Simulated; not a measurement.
## A Hubbard U under G0W0: ZnF2 (P4_2/mnm)

How do the start's gap and the G0W0 gap of ZnF2 (P4_2/mnm) follow the U on Zn d?

Program: an electronic-structure code. Level of theory: G0W0 on a series of starts, plane waves, PAW. Results are calculated unless marked as measured.

This is a report of a sequence of runs, with most program output left out.

### Step 1. Starting point

Symmetry: P4_2/mnm, No. 136, tetragonal system. The conventional cell has a = 4.705 Å, b = 4.705 Å, c = 3.134 Å, α = 90.00°, β = 90.00°, γ = 90.00°. Nearest to Zn lie 6 F at 2.01 to 2.05 Å. F has 3 Zn at 2.01 to 2.05 Å nearest. Farther neighbours and most contacts between anions are not listed.

Coordinates:

```cif
data_structure
_symmetry_space_group_name_H-M 'P4_2/mnm'
_symmetry_Int_Tables_number 136
_cell_length_a 4.7048
_cell_length_b 4.7048
_cell_length_c 3.1338
_cell_angle_alpha 90.000
_cell_angle_beta 90.000
_cell_angle_gamma 90.000
_cell_volume 69.37
loop_
_atom_site_label
_atom_site_type_symbol
_atom_site_symmetry_multiplicity
_atom_site_Wyckoff_symbol
_atom_site_fract_x
_atom_site_fract_y
_atom_site_fract_z
_atom_site_occupancy
Zn1 Zn 2 a 0.00000 0.00000 0.00000 1
F1 F 4 f 0.30240 0.30240 0.00000 1
```

The cell and positions come from the Crystallography Open Database and are kept as given unless a step says otherwise. The default PAW set here is soft_2. Its files were made with PBE.

### Step 2. Start LDA

G0W0 replaces the xc potential by the self-energy, built once from these orbitals. Only a window of levels is corrected, while the sums run over the empty bands that the input names.

This step: G0W0 on LDA, plane waves, PAW.

Input file input.yaml:

```yaml
crystal:
  lattice:
    - [4.7048, 0.0, 0.0]
    - [0.0, 4.7048, 0.0]
    - [0.0, 0.0, 3.1338]
  atoms:
    - { symbol: Zn, position: [0.0, 0.0, 0.0] }
    - { symbol: Zn, position: [0.5, 0.5, 0.5] }
    - { symbol: F, position: [0.3024, 0.3024, 0.0] }
    - { symbol: F, position: [0.1976, 0.8024, 0.5] }
    - { symbol: F, position: [0.6976, 0.6976, 0.0] }
    - { symbol: F, position: [0.8024, 0.1976, 0.5] }
kpoints:
  mp_grid: { grid: [4, 4, 4] }
hamiltonian:
  xc: lda
scf:
  occupations: { method: fixed }
gw:
  n_empty_bands: 289
  ecut_chi: 150
  qp_bands: [v2, c2]
  qp_kpoints: band_edges
  screening: { model: contour_deformation }
```

Run with:

```sh
> dft run input.yaml --threads 3 --pin off --max-ram 64512MiB --backend cuda --events-out ev --progress --plain --runs-dir out --devices 1 --max-vram 24GiB  # rebuilt from the run's record
```

It took 10 s on 1 × NVIDIA H100 80GB HBM3 (shared by 3 runs) with 3 threads of AMD EPYC 7R13 (Zen 3), shared host; peak memory 1.5 GiB.

This step gave:

* bands summed: 315
* RPA ε∞ on this mesh (eigenvalues): 2.555, 2.555, 2.689
* plane waves in the screening matrix: 291
* q-points in the mesh: 64
* G0W0 gap on the mesh: 7.094 eV
* k of the valence top: 0, -0.5, -0.5
* k of the conduction bottom: 0, 0, 0
* starting gap on the mesh: 3.339 eV
* Z at the valence top: 0.7842
* Z at the conduction bottom: 0.8568
* least direct G0W0 gap on the computed points: 7.147 eV

The gap on the mesh goes from 3.34 eV to 7.09 eV, a correction of +3.75 eV, though a band edge has moved to another state.

### Step 3. Start LDA+U(Zn-d,2)

A Hubbard term shifts the chosen shell in the start, and with it the screening and the orbitals.

This step: G0W0 on LDA+U, plane waves, PAW.

Edit input.yaml of step 2 so:

```diff
@@ -16,2 +16,3 @@
   xc: lda
+  hubbard: { sites: [{ species: Zn, l: d, u_eff: 2.0 }] }
 scf:
```

Elapsed: 18 s, on 1 × NVIDIA H100 80GB HBM3 (shared by 3 runs) with 3 threads; peak memory 1.5 GiB; 27 s of CPU time.

This step gave:

| Quantity | Value |
| --- | --- |
| bands summed | 315 |
| RPA ε∞ on this mesh (eigenvalues) | 2.529, 2.529, 2.664 |
| plane waves in the screening matrix | 291 |
| q-points in the mesh | 64 |
| G0W0 gap on the mesh | 7.111 eV |
| k of the valence top | 0, -0.5, -0.5 |
| k of the conduction bottom | 0, 0, 0 |
| starting gap on the mesh | 3.729 eV |
| Z at the valence top | 0.7859 |
| Z at the conduction bottom | 0.8587 |
| least direct G0W0 gap on the computed points | 7.198 eV |

Against the run with 4×4×4 mesh, 289 empty bands, screening to 150 eV on LDA, the gap moves by +0.017 eV, while the start moved by +0.39 eV.

### Step 4. Start LDA+U(Zn-d,6)

Edit input.yaml of step 3 so:

```diff
@@ -16,3 +16,3 @@
   xc: lda
-  hubbard: { sites: [{ species: Zn, l: d, u_eff: 2.0 }] }
+  hubbard: { sites: [{ species: Zn, l: d, u_eff: 6.0 }] }
 scf:
```

Elapsed: 24 s, on 1 × NVIDIA H100 80GB HBM3 (shared by 3 runs) with 3 threads; peak memory 1.5 GiB.

Numbers from this step:

```
bands summed                                 : 315
RPA ε∞ on this mesh (eigenvalues)            : 2.492, 2.492, 2.627
plane waves in the screening matrix          : 291
G0W0 gap on the mesh                         : 7.263 eV
k of the valence top                         : 0, -0.5, -0.5
k of the conduction bottom                   : 0, 0, 0
starting gap on the mesh                     : 4.160 eV
least direct G0W0 gap on the computed points : 7.388 eV
```

Against the run with 4×4×4 mesh, 289 empty bands, screening to 150 eV on LDA+U(Zn-d,2), the gap moves by +0.15 eV, while the start moved by +0.43 eV.

### Step 5. Start LDA+U(Zn-d,8)

Edit input.yaml of step 4 so:

```diff
@@ -16,3 +16,3 @@
   xc: lda
-  hubbard: { sites: [{ species: Zn, l: d, u_eff: 6.0 }] }
+  hubbard: { sites: [{ species: Zn, l: d, u_eff: 8.0 }] }
 scf:
```

Run time: 26 s. Hardware: 1 × NVIDIA H100 80GB HBM3 (shared by 3 runs) with 3 threads; peak memory 1.5 GiB; 40 s of CPU time.

This step gave:

* bands summed: 315
* RPA ε∞ on this mesh (eigenvalues): 2.478, 2.478, 2.613
* plane waves in the screening matrix: 291
* G0W0 gap on the mesh: 7.367 eV
* k of the valence top: 0, -0.5, -0.5
* k of the conduction bottom: 0, 0, 0
* starting gap on the mesh: 4.297 eV
* least direct G0W0 gap on the computed points: 7.511 eV

Against the run with 4×4×4 mesh, 289 empty bands, screening to 150 eV on LDA+U(Zn-d,6), the gap moves by +0.10 eV, while the start moved by +0.14 eV.

### Step 6. The series

All with 4×4×4 mesh, 289 empty bands, screening to 150 eV. Times are wall times on 1 × NVIDIA H100 80GB HBM3 (shared by 3 runs) with 3 threads of AMD EPYC 7R13 (Zen 3), shared host, good to a factor of about two.

| U on Zn d (eV) | starting gap (eV) | G0W0 gap (eV) | shift (eV) | mean RPA ε∞ | time |
| --- | --- | --- | --- | --- | --- |
| 0 | 3.34 | 7.09 | +3.75 | 2.60 | 10 s |
| 2 | 3.73 | 7.11 | +3.38 | 2.57 | 18 s |
| 6 | 4.16 | 7.26 | +3.10 | 2.54 | 24 s |
| 8 | 4.30 | 7.37 | +3.07 | 2.52 | 26 s |

### Step 7. What came out

- LDA: start 3.34 eV, G0W0 7.09 eV
- LDA+U(Zn-d,2): start 3.73 eV, G0W0 7.11 eV
- LDA+U(Zn-d,6): start 4.16 eV, G0W0 7.26 eV
- LDA+U(Zn-d,8): start 4.30 eV, G0W0 7.37 eV
- known limits: not at the basis limit; d shell near the gap, gap tends to lie low; coarse k mesh

What this shows: From 0 to 8 eV the starting gap changes by +0.96 eV and the G0W0 gap by +0.27 eV, while the mean ε∞ goes from 2.60 to 2.52. The correction stays positive over the whole series, so no start here reproduces itself. Bands and cutoff are finite, so the gap is not at the basis limit. The miss can reach some tenths of an eV and take either sign; the mesh is an error of its own. The 4×4×4 mesh is coarse for this cell (its supercell is 13 Å along the shortest edge). The RPA ε∞ on it, from the LDA start, is 2.55 and 2.69; such meshes misread the long-range screening, most where the gap is narrow. A d shell, filled or nearly so, lies near the gap. One-shot GW converges very slowly in bands there, not always from below, and on a semilocal start the gap tends to come out low; starts rich in exact exchange can overshoot instead.

[Paths, hosts, dates, memory and timing lines, banners, echoed tables and standing remarks are left out of the program output.]

[Logs are printed without paths, hosts, clocks, repeated set-up lines and the standing remarks that a program may print on its own settings, such as how far it seeks lower states.]

[Runs of the session that timed out or met a known fault of the program may be left out.]

[Cells called generated may have been cut or substituted from an entry of the Crystallography Open Database or the Materials Project.]

[Hosts, paths, dates, database ids (printed as entryN), source tags and the programs' standing remarks are cut or masked in the printed files.]
